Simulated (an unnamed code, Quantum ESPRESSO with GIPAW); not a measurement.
# Reading a 11B spectrum of B6P

A crystal of composition B6P (one database entry, not always the ambient form) has the 11B spectrum and parameters below, calculated by GIPAW (PBEsol; quadrupolar values from a field gradient by the unnamed code; shifts against BF3.Et2O, scatter of the reference line 2 ppm; spans on the shift scale).

Simulated spectrum: 11B fast MAS, 9.4 T (128.4 MHz), central transition to second order, lines broadened by 0.5 ppm; rigid lattice, with dipolar and J couplings and satellite transitions left out.

```tsv
δ (ppm)	intensity
0.75	0.00
0.38	0.00
0.01	0.00
-0.37	0.00
-0.71	0.00
-1.08	0.01
-1.45	0.04
-1.79	0.11
-2.17	0.16
-2.37	0.17
-2.54	0.16
-2.88	0.13
-3.25	0.11
-3.62	0.11
-3.99	0.11
-4.34	0.11
-4.71	0.13
-5.08	0.15
-5.42	0.11
-5.80	0.06
-6.17	0.02
-6.51	0.02
-6.88	0.02
-7.25	0.02
-7.62	0.02
-7.97	0.03
-8.34	0.06
-8.71	0.67
-8.91	1.00
-9.05	0.76
-9.43	0.08
-9.80	0.02
-10.14	0.01
-10.51	0.01
-10.88	0.00
-11.23	0.00
```

Most prominent maxima (ppm: height): -2.37: 0.17, -5.05: 0.15, -8.91: 1.00.

```tsv
line	δ_iso (ppm)	relative area	span (ppm)	skew	|C_Q| (MHz)	η_Q
A	-0.9	1	14.0	0.28	1.37	0.20
B	-8.9	1	32.8	-0.57	0.12	0.15
```

**Question.** What do these values say of the surroundings and site symmetry of B?

A and B: η_Q above zero rules out an axis of order three or more. The largest C_Q goes with B(1), which has the shortest bond. The structure behind these values (space group R-3m; other structures could give like values):

```tsv
line	surroundings	neighbours	bonds (Å)	site symmetry
A	6 B neighbours	6	1.74 to 1.87	m
B	BPB5	6	1.74 to 1.91	m
```

Measured cost of this study's runs, whether or not they are used above (PBEsol, B6P, 14 atoms, k-mesh 6×6×6), on shared hosts:

| program | run | cutoff | hardware | wall time |
| --- | --- | --- | --- | --- |
| unnamed code | SCF and fields at the nuclei | 420 eV | 4 threads of Arm Neoverse V1 | 1.6 s |

Each time is that of one step. Some steps read the files of earlier runs, which need not all be listed here.

[Banner, clock, file and message-heading lines were taken out of the pw.x and gipaw.x logs.]

[Logs are printed without paths, hosts, clocks, repeated set-up lines and the standing remarks that a program may print on its own settings, such as how far it seeks lower states.]

[Hosts, paths, dates, database ids (printed as entryN), source tags and the programs' standing remarks are cut or masked in the printed files.]

[This study's Quantum ESPRESSO runs used a patched development version (8.0dev).]
